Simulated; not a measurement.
**SiC (P6_3mc): Pt_Si, q = −1**

Wanted: the geometry of Pt_Si at charge −1 in SiC (P6_3mc), and the states that it brings. We take a cell of 108 host atoms with 1 Si taken out and 1 Pt put in.

Main program and level: unnamed code; plane-wave PAW DFT, r2SCAN; relaxation and single points of a defect supercell at fixed charge in a uniform background.

### 1. The structure

The cell holds 108 atoms: 53 Si, 54 C and 1 Pt. Its edges and angles: a = 9.236 Å, b = 9.236 Å, c = 15.108 Å, α = 90.0°, β = 90.0°, γ = 120.0°. It derives from SiC (space group P6_3mc). Nearest the centre at fractional (0.667, 0.667, 0.500): Pt101 at 0.00 Å, C71 at 1.89 Å, C107 at 1.89 Å, C59 at 1.89 Å, C104 at 1.89 Å, Si77 at 3.08 Å, Si53 at 3.08 Å, Si5 at 3.08 Å. The cell carries charge −1.

The host's dielectric constants go in as inputs: (7.09, 7.09, 7.35) for the electrons alone, (10.43, 10.43, 10.95) with the ions, computed on the host (DFPT, PBEsol, on the r2SCAN cell), and a cell off the functional's own equilibrium shifts the ionic part.

The cell's shortest repeat is 9.2 Å.

The run is spin-polarised, with the moment locked to 1 μB.

### 2. Geometry, r2SCAN

Each atom starts 0.05 Å or so off its site in a random direction: a symmetric start keeps its symmetry, and would miss off-centre moves and Jahn–Teller distortions. Forces are taken at one point at (¼, ¼, ¼). The cell holds 1 electron more than the neutral one, with a uniform background that keeps it neutral on the whole. The electron count is odd, so at least one spin is unpaired; this run locks the moment at 1 μB.

File qm1_M1.relax/input.yaml:

```yaml
crystal:
  lattice:
    - [3.07866498, 0.0, 0.0]
    - [-1.53933249, 2.66620208, 0.0]
    - [0.0, 0.0, 15.1078644]
  atoms:
    - { symbol: Si, position: [0.33333333, 0.66666667, 0.8329854] }
    - { symbol: Si, position: [0.66666667, 0.33333333, 0.3329854] }
    - { symbol: Si, position: [0.66666667, 0.33333333, 0.66650102] }
    - { symbol: Si, position: [0.33333333, 0.66666667, 0.16650102] }
    - { symbol: Si, position: [0.0, 0.0, 0.49972248] }
    - { symbol: Si, position: [0.0, 0.0, 0.99972248] }
    - { symbol: C, position: [0.0, 0.0, 0.87436694] }
    - { symbol: C, position: [0.0, 0.0, 0.37436694] }
    - { symbol: C, position: [0.33333333, 0.66666667, 0.70799668] }
    - { symbol: C, position: [0.66666667, 0.33333333, 0.20799668] }
    - { symbol: C, position: [0.66666667, 0.33333333, 0.54152848] }
    - { symbol: C, position: [0.33333333, 0.66666667, 0.04152848] }
  supercell: [3, 3, 1]
  defects: [{ substitution: { at: 100, symbol: Pt } }]
total_charge: -1
basis:
  ecutwfc: 500
  xc_grid: 2
hamiltonian:
  xc: r2scan
  pseudopotentials: { kind: paw, paw: { folder: soft_1 } }
kpoints:
  mp_grid: { grid: [1, 1, 1], shift: [0.25, 0.25, 0.25] }
magnetization:
  spin_polarized: true
  initial_magnetization: 1
  spin_locking: { lock_magnetization: hard }
scf:
  occupations: { method: fixed }
  max_iter: 80
output:
  forces: true
  charged_corrections:
    epsilon: [7.09, 7.09, 7.35]
    static_epsilon: [10.43, 10.43, 10.95]
relax:
  f_tol: 0.02
  max_steps: 80
  random_displacement: { amplitude: 0.05, seed: 4097 }
checkpoint:
  write: "../qm1_M1.relax.run"
  compress: false
  write_wavefunctions: true
  write_every: 100000
```

Started as:

```
$ dft run input.yaml --threads 4 --pin off --max-ram 15073MiB --backend cpu --events-out ev --progress --plain --runs-dir out
```

Numbers of over 12 decimals in the logs are rounded to 6 here.

Output:

```text
[... repeated set-up lines and file paths are left out, and long positions are rounded to six places ...]
Warning: This run holds its total moment fixed (magnetization.spin_locking.lock_magnetization: hard) and mixes its density by anderson or broyden (scf.mixing.algorithm, typed or taken by auto). [...]
Engine: dft, aarch64-unknown-linux-gnu
Pseudopotentials: kind: paw
Pseudopotential: Si, paw, valence charge 4, recommended cutoff 500 eV (meta_gga), soft_1/Si.paw
Pseudopotential: C, paw, valence charge 4, recommended cutoff 500 eV (meta_gga), soft_1/C.paw
Pseudopotential: Pt, paw, valence charge 18, recommended cutoff 500 eV (meta_gga), soft_1/Pt.paw
Functional definition: r2SCAN
  parameter k0 = 0.174
  parameter k1 = 0.065
  parameter a1 = 4.9479
  exchange = r2scan_x(k0 = k0, k1 = k1, a1 = a1)
  correlation = r2scan_c
Crystal: 108 atoms, lattice volume = 1116.095 Å³
Basis set: ecut = 500 eV, 28399 PW (Γ), exchange–correlation on 144×144×240 points (8 copies of the dense FFT grid, shifted against one another)
Bands: 332, of which v1, the nominal top of the filled ones, is band 224 counted from 1 (223 counted from 0)
Symmetry: 1 space group operations
k-points: 1
Non-local potential: Si, projectors of the file, l = 0: 2, l = 1: 2, l = 2: 1
Non-local potential: C, projectors of the file, l = 0: 2, l = 1: 2, l = 2: 1
Non-local potential: Pt, projectors of the file, l = 0: 3, l = 1: 2, l = 2: 2, l = 3: 1
PAW form: soft (Blöchl's): semilocal exchange-correlation on the pseudo side does not see the compensation charge
PAW frozen core: Si, regenerated for the run's functional (the file was generated under x = pbe(κ = 0.804, μ = 0.219515), c = pbe(β = 0.066725))
PAW frozen core: C, regenerated for the run's functional (the file was generated under x = pbe(κ = 0.804, μ = 0.219515), c = pbe(β = 0.066725))
PAW frozen core: Pt, regenerated for the run's functional (the file was generated under x = pbe(κ = 0.804, μ = 0.219515), c = pbe(β = 0.066725))
PAW one-centre angular grid: Si, 302 points (default); XC on 160 Gauss nodes
PAW one-centre angular grid: C, 302 points (default); XC on 219 of its mesh's 2255 points in the sphere
PAW one-centre angular grid: Pt, 590 points (default); XC on 160 Gauss nodes
Initial density: superposition of atomic densities (chi_scale 0.1, normalization cell)
Starting moments: Σ|m| = 1 μB on 108 of 108 sites
Initial wavefunctions: pseudopotential atomic-orbital guess
Functional: x = r2scan, c = r2scan; τ floored in thin density (d = 2e-4 eV/Å³)
SCF iter   1: F=—  HF=-60087.895249 eV  |F-HF|=—  |Δ(HF+E_count)|=         —  Δρ=7.37e-2 (↑7.28e-2 ↓7.37e-2)  dr2=3.06e2  dr2_τ=7.83e0  dr2_m=2.84e-2  M=1.000 μB ∫|m|=1.001 μB  β_m=1.20  ethr=3.10e-3  ⟨swp⟩=5.0  Hψ=2264  notcnv=0  defer=208
preconditioner: auto → Resta (q_TF=auto, 2.342 Å⁻¹)  ε∞=3.9  [insulator: Δε(μ)=0.143 eV  Ē_g=13.632 eV  n_scr=244 (ndim 8)  ℏωp=23.3 eV  f_vac=0.000  ε∞_Penn≈3.9]
spin=Collinear: Resta preconditioning applied to the charge; magnetization (m = ρ↑ − ρ↓) channel mixes plain (no charge-response kernel on spin).
SCF iter   2: F=—  HF=-60029.673327 eV  |F-HF|=—  |Δ(HF+E_count)|=    5.82e1  Δρ=4.20e-2 (↑4.20e-2 ↓4.18e-2)  dr2=9.37e1  dr2_τ=7.16e-1  dr2_m=3.23e-2  M=1.000 μB ∫|m|=1.089 μB  β_m=1.20  ethr=3.10e-3  ⟨swp⟩=4.0  Hψ=1154  notcnv=0  defer=212  κ⁻¹=1.0e0(r=1)
SCF iter   3: F=—  HF=-60012.832786 eV  |F-HF|=—  |Δ(HF+E_count)|=    1.68e1  Δρ=1.88e-2 (↑1.87e-2 ↓1.88e-2)  dr2=1.37e1  dr2_τ=1.51e-1  dr2_m=2.18e-2  M=1.000 μB ∫|m|=1.343 μB  β_m=1.20  ethr=3.10e-3  ⟨swp⟩=3.0  Hψ=1123  notcnv=0  defer=212  κ⁻¹=1.6e-1(r=2)
SCF iter   4: F=—  HF=-60013.348097 eV  |F-HF|=—  |Δ(HF+E_count)|=   5.15e-1  Δρ=1.09e-2 (↑1.09e-2 ↓1.08e-2)  dr2=3.01e0  dr2_τ=1.87e-2  dr2_m=1.73e-2  M=1.000 μB ∫|m|=1.867 μB  β_m=1.20  ethr=3.07e-3  ⟨swp⟩=3.0  Hψ=1092  notcnv=0  defer=212  κ⁻¹=6.4e-3(r=3)
SCF iter   5: F=—  HF=-60013.831211 eV  |F-HF|=—  |Δ(HF+E_count)|=   4.83e-1  Δρ=4.92e-3 (↑4.92e-3 ↓4.88e-3)  dr2=6.29e-1  dr2_τ=4.88e-3  dr2_m=6.85e-3  M=1.000 μB ∫|m|=2.334 μB  β_m=1.20  ethr=6.73e-4  ⟨swp⟩=3.0  Hψ=909  notcnv=0  defer=213  κ⁻¹=2.4e-3(r=4)
SCF iter   6: F=—  HF=-60013.946754 eV  |F-HF|=—  |Δ(HF+E_count)|=   1.16e-1  Δρ=1.24e-3 (↑1.14e-3 ↓1.24e-3)  dr2=4.10e-2  dr2_τ=1.10e-3  dr2_m=3.01e-3  M=1.000 μB ∫|m|=2.346 μB  β_m=1.20  ethr=1.41e-4  ⟨swp⟩=2.5  Hψ=1126  notcnv=0  defer=213  κ⁻¹=4.9e-4(r=5)
SCF iter   7: F=—  HF=-60013.967806 eV  |F-HF|=—  |Δ(HF+E_count)|=   2.11e-2  Δρ=6.23e-4 (↑6.12e-4 ↓6.23e-4)  dr2=1.15e-2  dr2_τ=9.33e-5  dr2_m=5.71e-5  M=1.000 μB ∫|m|=2.249 μB  β_m=1.20  ethr=9.18e-6  ⟨swp⟩=3.5  Hψ=916  notcnv=0  defer=213  κ⁻¹=5.1e-5(r=6)
SCF iter   8: F=—  HF=-60013.970249 eV  |F-HF|=—  |Δ(HF+E_count)|=   2.44e-3  Δρ=3.51e-4 (↑3.51e-4 ↓3.38e-4)  dr2=2.85e-3  dr2_τ=2.79e-5  dr2_m=3.83e-5  M=1.000 μB ∫|m|=2.235 μB  β_m=1.20  ethr=2.58e-6  ⟨swp⟩=2.0  Hψ=906  notcnv=0  defer=213  κ⁻¹=9.8e-6(r=7)
SCF iter   9: F=—  HF=-60013.971027 eV  |F-HF|=—  |Δ(HF+E_count)|=   7.78e-4  Δρ=1.75e-4 (↑1.75e-4 ↓1.63e-4)  dr2=8.18e-4  dr2_τ=6.12e-6  dr2_m=1.28e-5  M=1.000 μB ∫|m|=2.242 μB  β_m=1.20  ethr=6.38e-7  ⟨swp⟩=2.0  Hψ=906  notcnv=0  defer=213  κ⁻¹=2.3e-6(r=8)
SCF iter  10: F=—  HF=-60013.971413 eV  |F-HF|=—  |Δ(HF+E_count)|=   3.86e-4  Δρ=4.30e-5 (↑4.17e-5 ↓4.30e-5)  dr2=6.95e-5  dr2_τ=7.82e-7  dr2_m=1.13e-6  M=1.000 μB ∫|m|=2.248 μB  β_m=1.20  ethr=1.83e-7  ⟨swp⟩=2.0  Hψ=907  notcnv=0  defer=213  κ⁻¹=1.1e-6(r=8)
SCF iter  11: F=—  HF=-60013.971433 eV  |F-HF|=—  |Δ(HF+E_count)|=   2.00e-5  Δρ=2.19e-5 (↑2.03e-5 ↓2.19e-5)  dr2=1.59e-5  dr2_τ=1.29e-7  dr2_m=2.15e-7  M=1.000 μB ∫|m|=2.248 μB  β_m=1.20  ethr=1.55e-8  ⟨swp⟩=2.0  Hψ=905  notcnv=0  defer=213  κ⁻¹=1.2e-6(r=8)
SCF iter  12: F=—  HF=-60013.971432 eV  |F-HF|=—  |Δ(HF+E_count)|=   5.53e-7  Δρ=1.12e-5 (↑1.10e-5 ↓1.12e-5)  dr2=3.30e-6  dr2_τ=4.80e-8  dr2_m=8.15e-8  M=1.000 μB ∫|m|=2.247 μB  β_m=1.20  ethr=2.24e-9  ⟨swp⟩=4.0  Hψ=1696  notcnv=0  κ⁻¹=1.5e-6(r=8)
SCF iter  13: F=-60013.971433 eV  HF=-60013.971433 eV  |F-HF|=4.92e-7  |Δ(HF+E_count)|=   8.50e-7  Δρ=5.60e-6 (↑5.55e-6 ↓5.60e-6)  dr2=8.86e-7  dr2_τ=8.28e-9  dr2_m=5.43e-9  M=1.000 μB ∫|m|=2.247 μB  ethr=7.39e-10  ⟨swp⟩=3.0  Hψ=1565  notcnv=0
SCF 1 converged in 13 iterations: F = -60013.971433 eV  dr2 = 8.86e-7
  greatest PAW one-centre occupation: 1.000 electrons in one spin orbital (limit 2), on the Pt atom at site 100 (counted from 0), in its partial waves of l = 0
[...]
SCF iter   4: F=—  HF=-60018.745136 eV  |F-HF|=—  |Δ(HF+E_count)|=   1.30e-5  Δρ=2.53e-5 (↑1.93e-5 ↓2.53e-5)  dr2=1.31e-5  dr2_τ=2.08e-7  dr2_m=9.97e-7  M=1.000 μB ∫|m|=1.919 μB  β_m=1.20  ethr=2.67e-8  ⟨swp⟩=3.0  Hψ=909  notcnv=0  defer=204  κ⁻¹=1.4e-2(r=3)
SCF iter   5: F=—  HF=-60018.744681 eV  |F-HF|=—  |Δ(HF+E_count)|=   4.54e-4  Δρ=1.07e-5 (↑1.07e-5 ↓9.61e-6)  dr2=3.35e-6  dr2_τ=2.81e-8  dr2_m=9.88e-8  M=1.000 μB ∫|m|=1.922 μB  β_m=1.20  ethr=2.93e-9  ⟨swp⟩=2.5  Hψ=908  notcnv=0  defer=204  κ⁻¹=2.3e-3(r=4)
SCF iter   6: F=—  HF=-60018.744682 eV  |F-HF|=—  |Δ(HF+E_count)|=   7.10e-7  Δρ=5.20e-6 (↑5.20e-6 ↓5.12e-6)  dr2=7.95e-7  dr2_τ=6.63e-9  dr2_m=8.28e-9  M=1.000 μB ∫|m|=1.924 μB  β_m=1.20  ethr=7.49e-10  ⟨swp⟩=2.5  Hψ=908  notcnv=0  defer=204  κ⁻¹=7.5e-4(r=5)
SCF iter   7: F=—  HF=-60018.744682 eV  |F-HF|=—  |Δ(HF+E_count)|=   1.68e-7  Δρ=2.55e-6 (↑2.55e-6 ↓2.49e-6)  dr2=1.68e-7  dr2_τ=1.73e-9  dr2_m=5.52e-9  M=1.000 μB ∫|m|=1.924 μB  β_m=1.20  ethr=1.78e-10  ⟨swp⟩=2.0  Hψ=907  notcnv=0  defer=204  κ⁻¹=1.5e-4(r=6)
SCF iter   8: F=—  HF=-60018.744682 eV  |F-HF|=—  |Δ(HF+E_count)|=   1.02e-7  Δρ=1.11e-6 (↑1.11e-6 ↓9.52e-7)  dr2=2.67e-8  dr2_τ=3.96e-10  dr2_m=1.76e-9  M=1.000 μB ∫|m|=1.923 μB  β_m=1.20  ethr=2.24e-11  ⟨swp⟩=4.0  Hψ=1822  notcnv=0  κ⁻¹=4.3e-5(r=7)
SCF iter   9: F=-60018.744682 eV  HF=-60018.744682 eV  |F-HF|=2.26e-9  |Δ(HF+E_count)|=   2.19e-8  Δρ=5.52e-7 (↑5.52e-7 ↓5.11e-7)  dr2=8.64e-9  dr2_τ=8.44e-11  dr2_m=3.61e-10  M=1.000 μB ∫|m|=1.923 μB  ethr=5.97e-12  ⟨swp⟩=4.0  Hψ=1568  notcnv=0
SCF 7 converged in 9 iterations: F = -60018.744682 eV  dr2 = 8.64e-9
relax step   7: F+E_penalty+E_count = -60018.74468239 eV  Δ(F+E_penalty+E_count) = -4.926e-4 eV  max|allowed force component| = 1.757e-2 eV/Å  Δτ_max = 0.0041 Å  (9 SCF iters, accepted)
NSCF: frozen V_eff on 1 k-points
the band table was solved once a step of the walk had ended and its energy, with any forces and stress, was formed, with the checks that follow a solve (3365 applications of the Hamiltonian). They found nothing against the state; [...]
iter 1 solved again at ethr=1.93e-12 eV; its pass at ethr=3.10e-3 eV (dr2=8.62e-9 eV) is discarded
SCF iter   1: F=—  HF=-60018.744682 eV  |F-HF|=—  |Δ(HF+E_count)|=         —  Δρ=5.52e-7 (↑5.52e-7 ↓5.11e-7)  dr2=8.63e-9  dr2_τ=8.46e-11  dr2_m=3.63e-10  M=1.000 μB ∫|m|=1.923 μB  β_m=1.20  ethr=1.93e-12  ⟨swp⟩=2.0  Hψ=2291  notcnv=0
SCF iter   2: F=-60018.744682 eV  HF=-60018.744682 eV  |F-HF|=1.48e-9  |Δ(HF+E_count)|=   2.50e-9  Δρ=4.09e-7 (↑4.09e-7 ↓3.81e-7)  dr2=5.16e-9  dr2_τ=3.50e-11  dr2_m=1.11e-10  M=1.000 μB ∫|m|=1.923 μB  ethr=1.93e-12  ⟨swp⟩=3.0  Hψ=1122  notcnv=0
SCF 8 converged in 2 iterations: F = -60018.744682 eV  dr2 = 5.16e-9
NSCF: frozen V_eff on 1 k-points
the band table was solved once a step of the walk had ended and its energy, with any forces and stress, was formed, with the checks that follow a solve (2137 applications of the Hamiltonian). They found nothing against the state; [...]
SCF converged after 2 iterations
Stability not checked: this state was not tested for a lower state beside it, because the mixer in use, unlike msr1, does not test its closes by its own steps (another_mixer; see scf.mixing.algorithm and scf.lower_state_search)
Magnetization: 1.0000 μB (224.0000 up, 223.0000 down)
Absolute magnetization: 1.9496 μB (∫|ρ↑−ρ↓|, with the PAW one-centre terms)
Spin contamination: 0.4538 ħ² per cell (⟨S²⟩ above its minimum at these occupations)
Per-site moments (μB) at R_I (Å): [(-3.532048729733327e-6, 0.776130), (-0.000230905, 0.774814), (-9.813184170232137e-5, 0.775449), [... 105 left out ...]
Free energy (F): -60018.744682 eV
Harris-Foulkes:  -60018.744682 eV  (|F-HF|=1.48e-9)
Internal energy: -60018.744682 eV  (E = F + TS)
E sigma→0 (E₀):  -60018.744682 eV
Fermi energy:    10.893387 (↑ 10.893387, ↓ 10.888112) eV
--- Per-component energies (eV) ---
  E_band       = 1057.801653
  E_kinetic    = 7790.349030
  E_local      = -8605.037213  (includes V_loc(G=0)·N_el)
  E_nonlocal   = 2570.463329
  E_hartree    = 3226.830140
  E_xc         = -5658.326315
  E_vxc        = -6629.657347  (∫ρ·V_xc dr)
  E_paw        = -42467.946592  (= ΣΔE_a)
  E_vpaw       = -836.979244  (= ΣTr[D̂ρ^β])
  E_aug_tail   = 0.001509  (compensation charges beyond the density's cutoff)
  E_vtau       = 315.001432  (kinetic-family band-sum trace: ∫τ·v_τ [+ j·A + Jᵃ·Aᵃ] dr)
  E_ewald      = -16869.458209
  E_core_change = -5.620361  (= ΣΔE_core)
  E_smearing   = -0.000000  (= −TS)
  E_closure    = -0.000000  (closes the sum)
  E_deformation_potential = -18.247239  (in the stress; not in F)
  Σ components = -60018.744682   (vs F -60018.744682, Δ=0.00e0)
--- Forces (eV/Å), atoms counted from 1 ---
  atom   1  Si    -0.00070093     0.00133017    -0.00053981
  atom   2  Si     0.00035910    -0.00011968    -0.00048261
  [... 2 atoms left out ...]
  atom   5  Si     0.00006708     0.00079367    -0.00104384
  [... 47 atoms left out ...]
  atom  53  Si     0.00229648     0.00197108    -0.00250741
  [... 5 atoms left out ...]
  atom  59  C     -0.00577649    -0.00329724    -0.01127224
  [... 5 atoms left out ...]
  atom  65  Si    -0.00132241    -0.00258033    -0.00227424
  [... 5 atoms left out ...]
  atom  71  C      0.00424374     0.00957525     0.00207211
  [... 5 atoms left out ...]
  atom  77  Si    -0.00158251    -0.00011283     0.00017291
  [... 11 atoms left out ...]
  atom  89  Si     0.00350155    -0.00412422     0.00026050
  [... 11 atoms left out ...]
  atom 101  Pt    -0.00016125    -0.01063024    -0.00711871
  [... 2 atoms left out ...]
  atom 104  C      0.00511984    -0.00700714     0.01681976
  [... 2 atoms left out ...]
  atom 107  C     -0.00417733     0.01025191    -0.00090914
  [... 1 atom left out ...]
  max |Σ_I F_I| component: 7.98e-2 eV/Å
--- Charged-cell corrections in eV (Makov–Payne, q = -1.000 e, ε = [10.430, 10.430, 10.950]) ---
  F (periodic)     = -60018.744682  (uncorrected; the corrections below are reported, never added to it)
  E_corr1          = +0.166523  (monopole, q²α_M/2ε̄L, of the cell on which ε is isotropic)
  F Makov-Payne    = -60018.578160  (F + E_corr1; no measured alignment; for a localised charge, not one spread in a band: unchecked)
  no potential alignment in this run, which stands beside a crystal: run the host's input off dft write-host-input, and read the two finished runs by dft place-levels (neither reads a slab, a wire or a sheet, whose cell leaves a vacuum)
--- Band table (eV) ---
  k-point 0 ↑: bands = ["-90.2159", "-43.9942", "-43.7848", "-43.6626", [... 324 left out ...] "18.2886", "18.3354", "18.3656", "18.4078"]
  k-point 0 ↓: bands = ["-90.0294", "-43.7231", "-43.6547", "-43.4017", [... 324 left out ...] "18.2986", "18.3417", "18.3738", "18.4156"]
--- Relaxed structure (7 steps of the walk, 6 accepted, 0 SCFs on fresh bases) ---
  F+E_penalty+E_count = -60018.74468239 eV   max|allowed force component| = 1.757e-2 eV/Å
  atoms:
    - { symbol: Si, position: [0.111837, 0.222112, 0.832711] }
    - { symbol: Si, position: [0.222240, 0.111892, 0.332751] }
    [... 2 atoms left out ...]
    - { symbol: Si, position: [0.002377, 0.003032, 0.499605] }
    [... 47 atoms left out ...]
    - { symbol: Si, position: [0.330622, 0.331882, 0.499734] }
    [... 5 atoms left out ...]
    - { symbol: C, position: [0.537704, 0.422280, 0.545000] }
    [... 5 atoms left out ...]
    - { symbol: Si, position: [0.332381, 0.665947, 0.500353] }
    [... 5 atoms left out ...]
    - { symbol: C, position: [0.545770, 0.785567, 0.547307] }
    [... 5 atoms left out ...]
    - { symbol: Si, position: [0.667369, 0.000542, 0.500408] }
    [... 11 atoms left out ...]
    - { symbol: Si, position: [0.663522, 0.333030, 0.499687] }
    [... 11 atoms left out ...]
    - { symbol: Pt, position: [0.669347, 0.667431, 0.502917] }
    [... 2 atoms left out ...]
    - { symbol: C, position: [0.668242, 0.666290, 0.363637] }
    [... 2 atoms left out ...]
    - { symbol: C, position: [0.913880, 0.796567, 0.544939] }
    [... 1 atom left out ...]
```

Run time: 11 min. Hardware: 4 threads of Arm Neoverse V1, shared host; peak memory 5.4 GiB; 42 min of CPU time.

Relaxation path:

| step | energy less that of the first step (eV) | largest force component (eV/Å) |
| --- | --- | --- |
| 1 | 0.0000 | 4.4964 |
| 2 | -3.7274 | 1.5856 |
| 3 | -4.4948 | 1.5107 |
| 4 | -4.7486 | 0.3904 |
| 5 | -4.2848 | 1.7239 |
| 6 | -4.7728 | 0.0693 |
| 7 | -4.7732 | 0.0176 |

Relaxation step 5 was tried and not accepted.

The atoms that moved most (Å, from the sites as typed, ahead of the random displacement, the mean shift of all atoms taken out):

| atom | dx | dy | dz | length |
| --- | --- | --- | --- | --- |
| C107 | 0.144 | 0.147 | 0.049 | 0.211 |
| C59 | -0.063 | -0.181 | 0.050 | 0.198 |
| C104 | 0.016 | -0.007 | -0.164 | 0.165 |
| C71 | -0.127 | 0.059 | 0.085 | 0.163 |
| Pt101 | 0.021 | 0.002 | 0.046 | 0.051 |
| C106 | 0.015 | 0.009 | -0.026 | 0.032 |
| Si63 | -0.008 | 0.002 | 0.030 | 0.031 |
| C69 | -0.008 | 0.005 | 0.030 | 0.031 |

The largest force component ends at 0.0176 eV/Å, within the tolerance of 0.02 eV/Å. The energy fell by 4.77 eV, counted from the randomly displaced start.

Neighbours of Pt101 at the end:

| atom | distance (Å) |
| --- | --- |
| C71 | 2.047 |
| C107 | 2.057 |
| C59 | 2.063 |
| C104 | 2.104 |
| Si99 | 3.041 |
| Si29 | 3.054 |
| Si51 | 3.055 |
| Si89 | 3.062 |
| Si63 | 3.085 |
| Si77 | 3.086 |
| Si5 | 3.088 |
| Si65 | 3.106 |
| Si53 | 3.114 |

(Continued in part 2 of 2.)

[Logs are printed without paths, hosts, clocks, repeated set-up lines and the standing remarks that a program may print on its own settings, such as how far it seeks lower states.]

[Hosts, paths, dates, database ids (printed as entryN), source tags and the programs' standing remarks are cut or masked in the printed files.]

[A defect's name tells the site on which it was built; relaxed atoms can leave that site.]

[For some hosts the program warned that the k-mesh of the response run may be too coarse for force constants and the static dielectric constant; such warnings are not shown here.]
